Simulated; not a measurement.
# A low-energy model for KAgF3 (Cmmm): bands, U and J, part 2 of 2

Wanted: the parameters of a Hubbard-Kanamori model for KAgF3 (Cmmm).

Non-magnetic LDA, then constrained RPA, plane waves, PAW.

So far: Set-up; LDA bands and orbital weights.

## 3. Constrained RPA: Ag d + anion p, bands v14 to v1, 4×4×4 mesh, medium accuracy

Constrained RPA screens the interaction with every transition except those inside the target bands, which a later many-body model would treat itself.

This step: constrained RPA on LDA, plane waves, PAW.

Contents of input.yaml:

```yaml
crystal:
  lattice:
    - [0.0, 0.02969848, -4.40386103]
    - [0.0, -4.40386103, 0.02969848]
    - [-4.15, 0.0, 0.0]
  atoms:
    - { symbol: K, position: [0.0, 0.0, 0.5] }
    - { symbol: Ag, position: [0.5, 0.5, 0.0] }
    - { symbol: F, position: [0.5, 0.0, 0.0] }
    - { symbol: F, position: [0.0, 0.5, 0.0] }
    - { symbol: F, position: [0.5, 0.5, 0.5] }
kpoints:
  mp_grid: { grid: [8, 8, 8] }
hamiltonian:
  xc: lda
scf:
  occupations: { method: gaussian, width: 0.08 }
  n_extra_bands: 19
  max_iter: 150
output:
  crpa:
    kmesh: [4, 4, 4]
    target_bands: [v14, v1]
    projections: [{ species: Ag, l: d, shell: 4 }, { species: F, l: p, shell: 2 }]
  local_orbitals:
    kmesh: [8, 8, 8]
    orbitals: [{ species: Ag, l: d, shell: 4 }, { species: F, l: p, shell: 2 }]
    window: { bands: [v14, v1] }
    seedname: lo
```

Started as:

```bash
dft run input.yaml --threads 4 --pin off --max-ram 9216MiB --backend cpu --events-out ev --progress --plain --runs-dir out
```

Numbers of over 12 decimals in the logs are rounded to 6 here.

Output:

```text
[...]
Crystal: 5 atoms, lattice volume = 80.481 Å³
Basis set: ecut = 420 eV, 1585 PW (Γ)
Bands: 44, of which v1, the nominal top of the filled ones, is band 25 counted from 1 (24 counted from 0)
Symmetry: 8 space group operations
[...]
k-points: 105 of 512
[...]
SCF iter   1: F=—  HF=-11336.434690 eV  |F-HF|=—  |Δ(HF+E_count)|=         —  Δρ=1.85e-2  dr2=1.95e-1  ethr=1.77e-3  ⟨swp⟩=5.7  Hψ=20674  notcnv=0  defer=736
[...]
SCF iter   8: F=-11336.373353 eV  HF=-11336.373353 eV  |F-HF|=4.87e-8  |Δ(HF+E_count)|=   2.33e-7  Δρ=9.56e-6  dr2=6.05e-8  ethr=2.04e-10  ⟨swp⟩=9.7  Hψ=24156  notcnv=0
SCF 1 converged in 8 iterations: F = -11336.373353 eV  dr2 = 6.05e-8
[...]
NSCF: frozen V_eff on 109 k-points
[...]
cRPA screening: q 1/64
cRPA screening: q 2/64
cRPA screening: q 4/64 (q-point 3)
cRPA screening: q 5/64
cRPA screening: q 9/64 (q-point 6)
cRPA screening: q 13/64 (q-point 7)
cRPA screening: q 17/64 (q-point 8)
cRPA screening: q 21/64 (q-point 9)
cRPA screening: q 23/64 (q-point 10)
cRPA screening: q 27/64 (q-point 11)
cRPA screening: q 29/64 (q-point 21)
cRPA screening: q 31/64 (q-point 22)
cRPA screening: q 33/64 (q-point 23)
cRPA screening: q 35/64 (q-point 24)
cRPA screening: q 37/64 (q-point 25)
cRPA screening: q 41/64 (q-point 26)
cRPA screening: q 45/64 (q-point 27)
cRPA screening: q 49/64 (q-point 28)
cRPA screening: q 53/64 (q-point 29)
cRPA screening: q 55/64 (q-point 30)
cRPA screening: q 59/64 (q-point 31)
cRPA screening: q 61/64 (q-point 41)
cRPA screening: q 62/64 (q-point 42)
cRPA screening: q 64/64 (q-point 43)
SCF converged after 8 iterations
Free energy (F): -11336.373353 eV
[...]
Internal energy: -11336.367763 eV  (E = F + TS)
E sigma→0 (E₀):  -11336.370558 eV
Entropy (-TS):   -0.005590 eV (-1.118 meV/atom)
Fermi energy:    4.984045 eV
[...]
--- Band table (eV; the first three rows and the last of 105) ---
  k-point 0: bands = [... 21 lower, 2.0643, 2.0874, 2.5560, 2.5819, 7.6725, 11.9820, 12.1729, 13.5823, ... 15 higher]
  k-point 1: bands = [... 21 lower, 2.3970, 2.4029, 2.5571, 3.0799, 7.9587, 12.1131, 12.2908, 13.5846, ... 15 higher]
  k-point 2: bands = [... 21 lower, 2.5593, 2.8667, 2.8726, 3.7632, 8.7432, 12.2412, 12.5853, 13.7744, ... 15 higher]
  k-point 104: bands = [... 21 lower, 3.5346, 3.5411, 5.5303, 5.9795, 11.8387, 11.8983, 11.9127, 13.9493, ... 15 higher]
--- cRPA (band scheme, projected local orbitals): target bands 12..25 (1-based), 14 Wannier function(s), 4×4×4 mesh, 50 bands' worth read of 55 solved, ecut_chi 136.0 eV, v(q+G=0) probe_charge, pair densities all_electron ---
  χ-basis size per q: N_G = 279..296
  window electrons = 27.0000, filled by tetrahedron_uncorrected; constrained ε̄⁻¹(q = 0, 0) head = 0.459392; min gauge Gram eig = 0.7857
  Kanamori averages over each shell's own Wannier functions (sites counted from 0, functions from 1):
  Each shell's averages of U are screened by what lies outside the whole window alone: parameters of one model of all the shells.
    Site 1, 4D, 5 of 5 d orbitals (Wannier functions 1, 2, 3, 4, 5; wannier90's mr 1, 2, 3, 4, 5):
      screened: U = 9.2237 eV, U' = 8.0397 eV, J = 0.5893 eV
      screened, to within: U = 2.4e-2 eV, U' = 2.4e-2 eV, J = 8.1e-4 eV
      bare: V = 19.4567 eV, V' = 17.9449 eV, J = 0.7515 eV
    Site 2, 2P, 3 of 3 p orbitals (Wannier functions 6, 7, 8; wannier90's mr 1, 2, 3):
      screened: U = 9.6127 eV, U' = 7.9004 eV, J = 0.8491 eV
      screened, to within: U = 2.3e-2 eV, U' = 2.3e-2 eV, J = 1.2e-3 eV
      bare: V = 22.2933 eV, V' = 20.1539 eV, J = 1.0627 eV
    Site 3, 2P, 3 of 3 p orbitals (Wannier functions 9, 10, 11; wannier90's mr 1, 2, 3):
      screened: U = 9.6127 eV, U' = 7.9004 eV, J = 0.8491 eV
      screened, to within: U = 2.3e-2 eV, U' = 2.3e-2 eV, J = 1.2e-3 eV
      bare: V = 22.2933 eV, V' = 20.1539 eV, J = 1.0627 eV
    Site 4, 2P, 3 of 3 p orbitals (Wannier functions 12, 13, 14; wannier90's mr 1, 2, 3):
      screened: U = 9.7618 eV, U' = 8.0315 eV, J = 0.8573 eV
      screened, to within: U = 2.2e-2 eV, U' = 2.2e-2 eV, J = 1.3e-3 eV
      bare: V = 22.4412 eV, V' = 20.2813 eV, J = 1.0721 eV
  Hermiticity witness max|P − P†| over intra, direct and exchange elements: 7.11e-15 eV (screened), 3.55e-15 eV (bare)
  Reality witness max|Im| over intra, direct and exchange elements: 6.26e-10 eV (screened), 1.25e-9 eV (bare)
```

It took 24 min on 4 threads of Arm Neoverse N1, shared host; peak memory 0.77 GiB.

This step gave:

* U: 9.224 eV
* U prime (inter-orbital): 8.040 eV
* J: 0.5893 eV
* bare V: 19.46 eV
* bare J: 0.7515 eV
* stated bound on U: 0.02365 eV
* U over bare V: 0.4741
* electrons in the window: 27.00
* head of the constrained inverse dielectric matrix: 0.4594
* least eigenvalue of the projection's overlap: 0.7857
* target functions: 14
* bands in the sums: 50
* r.m.s. miss of the model bands: 5.52e-5 eV
* width of the target bands: 7.994 eV
* weight of the projected orbitals in the window: 0.9747

On the Ag d shell, screening brings the on-site interaction from 19.5 eV down to U = 9.22 eV.

Kanamori averages over each shell's functions. Crpa shells, by row:

```csv
site,element,shell,orbitals,U (eV),U' (eV),J (eV),bare V (eV),bare V' (eV),bare J (eV),bound on U (eV)
2,Ag,4D,5,9.224,8.04,0.5893,19.46,17.94,0.7515,0.02365
3,F,2P,3,9.613,7.9,0.8491,22.29,20.15,1.063,0.02214
4,F,2P,3,9.613,7.9,0.8491,22.29,20.15,1.063,0.02214
5,F,2P,3,9.762,8.031,0.8573,22.44,20.28,1.072,0.02183
```

Projected local orbitals of the target window. The electronic bands at the labelled points (eV, zero at the Fermi level; # counts the bands kept):

```csv
point,#10,#11,#12,#13,#14
Γ,-2.95,-2.92,-2.90,-2.43,-2.40
halfway,-2.22,-2.18,-2.00,-1.80,-0.68
Y,-1.86,-1.85,-1.60,-1.57,0.55
halfway,-1.86,-1.85,-1.60,-1.57,0.55
C0,-1.86,-1.85,-1.60,-1.57,0.54
jump to Σ0,-1.86,-1.85,-1.60,-1.57,0.54
halfway,-2.24,-2.18,-2.01,-1.79,-0.71
Γ,-2.95,-2.92,-2.90,-2.43,-2.40
halfway,-2.89,-2.42,-2.12,-2.11,-1.22
Z,-2.88,-2.42,-1.65,-1.65,-0.62
halfway,-1.96,-1.60,-1.56,-0.75,0.35
A0,-1.55,-1.45,-1.44,0.55,0.99
jump to E0,-1.55,-1.45,-1.44,0.55,0.99
halfway,-1.55,-1.45,-1.44,0.55,1.00
T,-1.55,-1.45,-1.44,0.55,1.00
halfway,-1.70,-1.69,-1.57,-0.06,0.55
Y,-1.86,-1.85,-1.60,-1.57,0.55
jump to Γ,-2.95,-2.92,-2.90,-2.43,-2.40
halfway,-2.98,-2.41,-2.19,-2.15,-1.30
S,-2.97,-2.41,-1.84,-1.80,-0.74
halfway,-2.12,-1.82,-1.81,-1.73,0.12
R,-1.82,-1.69,-1.66,-1.48,0.88
halfway,-2.17,-1.83,-1.65,-1.59,0.14
Z,-2.88,-2.42,-1.65,-1.65,-0.62
halfway,-1.96,-1.59,-1.57,-0.71,0.36
T,-1.55,-1.45,-1.44,0.55,1.00
```

The same for Kohn-Sham, solved directly:

```csv
point,#10,#11,#12,#13,#14
Γ,-2.95,-2.92,-2.90,-2.43,-2.40
Y,-1.86,-1.85,-1.60,-1.57,0.55
C0,-1.86,-1.85,-1.60,-1.57,0.54
Σ0,-1.86,-1.85,-1.60,-1.57,0.54
Γ,-2.95,-2.92,-2.90,-2.43,-2.40
Z,-2.88,-2.42,-1.65,-1.65,-0.62
A0,-1.55,-1.45,-1.44,0.55,0.99
E0,-1.55,-1.45,-1.44,0.55,0.99
T,-1.55,-1.45,-1.44,0.55,1.00
Y,-1.86,-1.85,-1.60,-1.57,0.55
Γ,-2.95,-2.92,-2.90,-2.43,-2.40
S,-2.97,-2.41,-1.84,-1.80,-0.74
R,-1.82,-1.69,-1.66,-1.48,0.88
Z,-2.88,-2.42,-1.65,-1.65,-0.62
```

Onsite levels, by row:

```csv
orbital,level less Fermi level (eV)
Ag2 dz2,-2.474
Ag2 dxz,-2.913
Ag2 dyz,-2.837
Ag2 dx2-y2,-2.481
Ag2 dxy,-2.913
F3 pz,-3.138
F3 px,-3.116
F3 py,-4.066
F4 pz,-4.066
F4 px,-3.116
F4 py,-3.138
F5 pz,-3.557
F5 px,-4.801
F5 py,-3.557
```

Largest distinct elements between sites. Hoppings, by row:

```csv
from,to,cell,distance (Å),t (eV)
Ag2 dx2-y2,F5 px,0 0 -1,2.075,1.357
Ag2 dz2,F4 pz,0 0 0,2.202,1.3
F3 py,Ag2 dx2-y2,0 0 0,2.202,-1.148
Ag2 dz2,F5 px,0 0 -1,2.075,-0.7836
F5 py,Ag2 dxy,0 0 0,2.075,0.7278
Ag2 dz2,F3 py,0 0 0,2.202,-0.6106
F3 pz,Ag2 dyz,0 0 0,2.202,-0.5502
Ag2 dxz,F4 px,0 0 0,2.202,-0.5427
F5 px,F4 pz,1 0 0,3.026,-0.3031
F4 pz,F3 py,0 1 0,3.093,0.2641
F3 py,F4 pz,1 -1 0,3.135,-0.2532
F3 py,F5 py,0 0 0,3.026,0.1426
```

## 4. Outcome

```yaml
ag_d_anion_p: U 9.22 eV, U′ 8.04 eV, J 0.59 eV, bare V 19.5 eV
method: constrained RPA on non-magnetic LDA, 4×4×4 mesh, static
```

In words: For Ag d + anion p, screening cuts the on-site interaction from 19.46 eV to 9.22 eV (47 %), while J goes only from 0.75 eV to 0.59 eV: the monopole is screened far more than the multipoles. U − 2J differs from U′ by +0.01 eV, so the Kanamori relation holds well. The parent state is non-magnetic and the interaction static (zero frequency); U depends on the window and the orbitals, so it belongs to this model alone. The bands cross the Fermi level under this constraint, which need not be the crystal's state: magnetic order, correlation or a lattice distortion may open a gap. A window that holds the anion p bands defines a model with explicit ligands; its U belongs to that model and is not the U of DFT+U.

[Paths, hosts, dates, memory and timing lines, banners, echoed tables and standing remarks are left out of the program output.]

[Logs are printed without paths, hosts, clocks, repeated set-up lines and the standing remarks that a program may print on its own settings, such as how far it seeks lower states.]

[Runs of the session that timed out or met a known fault of the program may be left out.]

[Hosts, paths, dates, database ids (printed as entryN), source tags and the programs' standing remarks are cut or masked in the printed files.]
